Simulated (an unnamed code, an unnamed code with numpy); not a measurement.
# Th3N4: band edges against volume, part 3 of 3

Wanted: the band edges of Th3N4 over a range of volumes.

unnamed code; DFT PBEsol, scalar-relativistic, plane waves, PAW.

So far, gap (eV): step 3 (effective masses) 1.39; step 6 (V/V0 1.05) 1.54; step 9 (V/V0 1.025) 1.46; step 12 (V/V0 0.975) 1.32.

## 14. Bands over the whole zone, V/V0 0.95

input.yaml

```yaml
crystal:
  lattice:
    - [1.9200785645, 1.1085578761, 8.8316073]
    - [-1.9200785645, 1.1085578761, 8.8316073]
    - [0.0, -2.2171157522, 8.8316073]
  atoms:
    - { symbol: Th, position: [1.0, 0.0, 0.0] }
    - { symbol: Th, position: [0.2227987122, 0.2227987122, 0.2227987122] }
    - { symbol: Th, position: [0.7772012878, 0.7772012878, 0.7772012878] }
    - { symbol: "N", position: [0.3770742745, 0.3770742745, 0.3770742745] }
    - { symbol: "N", position: [0.6229257255, 0.6229257255, 0.6229257255] }
    - { symbol: "N", position: [0.1320609908, 0.1320609908, 0.1320609908] }
    - { symbol: "N", position: [0.8679390092, 0.8679390092, 0.8679390092] }
kpoints:
  mp_grid: { grid: [9, 9, 9] }
  band_path:
    path:
      - [[0.0, 0.0, 0.0], [0.5, 0.5, 0.5], [0.82282954, 0.17717046, 0.5]]
      - [[0.5, -0.17717046, 0.17717046], [0.5, 0.0, 0.0], [0.0, 0.0, 0.0], [0.33858523, -0.33858523, 0.0]]
      - [[0.66141477, 0.0, 0.33858523], [0.5, 0.0, 0.5], [0.0, 0.0, 0.0]]
    npoints: 8
hamiltonian:
  xc: pbesol
scf:
  occupations: { method: gaussian, width: 0.01 }
  n_extra_bands: 13
output:
  eigenvalues: true
  boltztrap: { nscf_kmesh: [12, 12, 12] }
checkpoint:
  read: start.run
  write: ck
  compress: false
  write_wavefunctions: false
  write_every: 100000
```

Run with:

```bash
$ dft run input.yaml --threads 4 --pin off --max-ram 9216MiB --backend cpu --events-out ev --progress --plain --runs-dir out
```

It took 5.8 s on 4 threads of AMD EPYC 9B45 (Zen 5), shared host; peak memory 0.72 GiB.

Electronic bands along the path, in eV, zero at the Fermi level of the run; v1 is the highest filled band, c1 the lowest empty one:

```
     point     v4     v3     v2     v1    c1    c2    c3    c4
         Γ  -3.17  -1.93  -1.93  -1.37  1.14  1.40  1.47  1.47
   halfway  -2.81  -1.86  -1.86  -1.58  1.24  1.55  1.55  1.57
         T  -2.41  -1.93  -1.79  -1.79  1.35  1.65  1.65  1.98
   halfway  -2.42  -2.01  -1.65  -1.27  1.25  1.62  2.00  2.28
        H2  -2.12  -1.87  -1.48  -0.65  1.15  1.58  1.98  2.00
jump to H0  -2.12  -1.87  -1.48  -0.65  1.15  1.58  1.98  2.00
   halfway  -1.80  -1.66  -1.21  -0.96  1.26  1.47  2.07  2.13
         L  -1.99  -1.81  -1.40  -1.20  0.99  1.69  2.17  2.60
   halfway  -2.23  -2.09  -1.74  -1.57  0.80  1.53  2.11  2.16
         Γ  -3.17  -1.93  -1.93  -1.37  1.14  1.40  1.47  1.47
   halfway  -2.35  -2.02  -1.90  -1.56  1.10  1.23  2.24  2.42
        S0  -2.08  -1.84  -1.47  -0.64  1.15  1.64  1.85  2.06
jump to S2  -2.08  -1.84  -1.47  -0.64  1.15  1.64  1.85  2.06
   halfway  -2.01  -1.81  -1.56  -0.98  0.90  1.77  2.32  2.33
         F  -1.75  -1.61  -1.43  -1.35  0.63  1.95  2.27  2.46
   halfway  -2.69  -1.88  -1.81  -1.61  0.86  1.67  2.15  2.33
         Γ  -3.17  -1.93  -1.93  -1.37  1.14  1.40  1.47  1.47
```

The path shows an indirect gap of 1.27 eV (valence top at S0, conduction bottom at F). The least direct gap is 1.76 eV.

## 15. Effective masses, V/V0 0.95

input.yaml, the sections that differ from step 14:

```yaml
kpoints:
  mp_grid: { grid: [9, 9, 9] }
output:
  eigenvalues: true
  eigenstates:
    kpoints:
      - [0.0, -0.5, -0.5]
      - [0.00244472, -0.50244472, -0.5]
      - [0.00141146, -0.49858854, -0.502822919]
      - [0.011244752, -0.488755248, -0.488755248]
      - [0.002726731, -0.500730625, -0.501996105]
      - [0.000730625, -0.502726731, -0.498003895]
      - [0.009679918, -0.493777438, -0.49204876]
      - [-0.006222562, -0.509679918, -0.50795124]
      [... 98 more points cut here ...]
# crystal, hamiltonian, scf, checkpoint: as in step 14
```

Elapsed: 4.1 s, on 4 threads; peak memory 0.66 GiB; 14 s of CPU time.

Principal masses from central differences at 0.008 and 0.03 1/Å; none where several bands meet, where no mass tensor could be fitted or where the gap at the point is too small for a parabola. Band extrema:

```
      band            point  k1      k2       k3  valleys in the zone  degeneracy  E - E_VBM (eV)  direct gap there (eV)  m1 (m_e)  m2 (m_e)  m3 (m_e)  DOS mass of one valley (m_e)  conductivity mass (m_e)  non-parabolicity (1/eV)
conduction                F   0    -0.5     -0.5                    3           1           1.268                  1.975     0.453     0.688      4.11                          1.09                    0.769                        -
   valence  (0,-0.66,-0.34)   0  0.3418  -0.3418                    6           1               0                  1.786     0.583     0.836      11.1                          1.76                        1                        -
```

At V/V0 = 0.95 the gap is 1.27 eV, from k = (0, -0.66, -0.34) to F, against 1.32 eV (k = (0, -0.66, -0.34) to F) at 0.975.

## 16. The series

This step: DFT PBEsol, scalar-relativistic, plane waves, PAW (unnamed code with numpy post-processing).

Series, by row:

```
 V/V0  pressure (GPa)  gap (eV)         VBM  CBM  electron conductivity mass (m_e)  hole conductivity mass (m_e)
 1.05           -9.81     1.542         S_0    F                             0.883                          1.12
1.025           -7.06     1.459         S_0    F                             0.835                          1.09
    1              -4     1.388  Γ-S_2 1.00    F                             0.821                          1.07
0.975           -0.44     1.318  Γ-S_2 1.00    F                             0.798                          1.03
 0.95            3.47     1.268  Γ-S_2 1.00    F                             0.769                             1
```

The gap by pressure:

```
pressure (GPa)  gap (eV)
         -9.81      1.54
         -7.06      1.46
         -4.00      1.39
         -0.44      1.32
          3.47      1.27
```

## 17. Results

```yaml
v_v0_first_and_last: 1.05 and 0.95
pressure_gpa_first_and_last: -9.81 and 3.47
gap_ev_first_and_last: 1.542 and 1.268
vbm_first_and_last: S_0 and Γ-S_2 1.00
electron_conductivity_mass_m_e_first_and_last: 0.883 and 0.769
hole_conductivity_mass_m_e_first_and_last: 1.12 and 1
```

**Reading.** A parabola through the 3 points from -4.0 to 3.5 GPa with the conduction minimum at F gives a gap of 1.31 eV and a slope of -16 meV/GPa at zero pressure. The gap narrows with pressure over the whole range. A real crystal may change phase within this range. Semilocal functionals usually give gaps that are too small, and light masses that are too light along with them. Spin–orbit coupling is left out, which can shift and split bands of the heavier elements. A valley off the symmetry points is so flat that its masses mean little at room temperature. Heavy hole masses rest on level differences of a few meV, which the changing plane-wave count disturbs at this cutoff; they can be off by a quarter.

[Launcher and loader lines and one remark on files are left out of these logs.]

[Logs are printed without paths, hosts, clocks, repeated set-up lines and the standing remarks that a program may print on its own settings, such as how far it seeks lower states.]

[Hosts, paths, dates, database ids (printed as entryN), source tags and the programs' standing remarks are cut or masked in the printed files.]
